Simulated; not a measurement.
## MgSe (Fm-3m): vibrational entropy S against temperature, fitted and tested on a withheld row

The database entry behind the starting cell differs from later determinations by our own check (0.1 to 0.3 % short, probably kX units), so it need not match the best structure at ambient conditions.

System: MgSe (Fm-3m), 1 Mg and 1 Se in the cell. Cell as run: a = 3.895, b = 3.895, c = 3.895 Å, angles 60.0, 60.0, 60.0°, 2 atoms. From the study “Lattice dynamics of MgSe (Fm-3m)”.

Method: DFT PBE, scalar-relativistic, plane waves, PAW. Settings shared by all rows: cutoff 420 eV, 12×12×12 k-mesh, 4×4×4 q-mesh, fixed occupations. Without the field, the optical modes at Γ form one degenerate level at 172 cm⁻¹. With the macroscopic field of the longitudinal modes the top of the zone-centre spectrum lies at 298 cm⁻¹, against 172 cm⁻¹ without it. These are harmonic frequencies at zero temperature: anharmonic shifts, linewidths and thermal expansion are left out.

Harmonic thermodynamic functions per atom, from the density of states. Interpolated from a 4×4×4 q mesh.

The table, with one value held back:

| temperature (K) | vibrational entropy S (J/mol-atom/K) |
| --- | --- |
| 0 | 0.00 |
| 50 | 3.10 |
| 100 | 11.41 |
| 200 | 25.10 |
| 300 | 34.44 |
| 400 | 41.33 |
| 500 | 46.76 |
| 600 | ? |
| 700 | 55.03 |
| 800 | 58.34 |
| 900 | 61.25 |
| 1000 | 63.87 |

Q: Fit the rows given and predict the vibrational entropy S at temperature = 600 K.

**Law.** At high temperature the harmonic entropy is S = 3R [ln(T/θ₀) + 1] + b/T², with kθ₀ the geometric mean of ħω, so S − 3R ln T is a straight line in 1/T² (3R = 24.943 J/(mol K), T in K). Only rows from 300 K up are used. In symbols, S − 3R ln T = c0 + c1 (10⁴/T²), with vibrational entropy S in J/mol-atom/K.

**Fit.** Least squares on 7 rows: the means are 0.0388556 for 10⁴/T² and -108.262 for S − 3R ln T; the sums about the means are Sxx = 0.00819644 and Sxy = 0.0490078. So c1 = Sxy/Sxx = 5.9791 and c0 = -108.262 − c1 × 0.0388556 = -108.494.

| temperature (K) | 10⁴/T² | S − 3R ln T | computed | fit | computed − fit |
| --- | --- | --- | --- | --- | --- |
| 300 | 0.11111 | -107.8317 | 34.44 | 34.442 | -0.002 |
| 400 | 0.0625 | -108.1175 | 41.33 | 41.327 | 0.003 |
| 500 | 0.04 | -108.2535 | 46.76 | 46.759 | 0.001 |
| 700 | 0.020408 | -108.3762 | 55.03 | 55.034 | -0.004 |
| 800 | 0.015625 | -108.3969 | 58.34 | 58.336 | 0.004 |
| 900 | 0.012346 | -108.4249 | 61.25 | 61.255 | -0.005 |
| 1000 | 0.01 | -108.4329 | 63.87 | 63.869 | 0.001 |

The intercept is 3R (1 − ln θ₀), so θ₀ = exp(1 − c0/3R) = 211 K, or 146 cm⁻¹.

**Prediction.** At temperature = 600 K, 10⁴/T² = 0.027778, the fit gives S − 3R ln T = -108.3279, so the law predicts 51.233 J/mol-atom/K. The computed value is 51.23 J/mol-atom/K, within one unit of its last digit of the prediction. The row lies between fitted rows, so this is an interpolation.

Cost of the run (DFPT phonons, PBE, MgSe, 2 atoms, k-mesh 12×12×12, cutoff 420 eV, q-mesh 4×4×4): 3.5 min of wall time on 4 threads of Arm Neoverse V2, shared host.

[Hosts, paths, dates, database ids (printed as entryN), source tags and the programs' standing remarks are cut or masked in the printed files.]
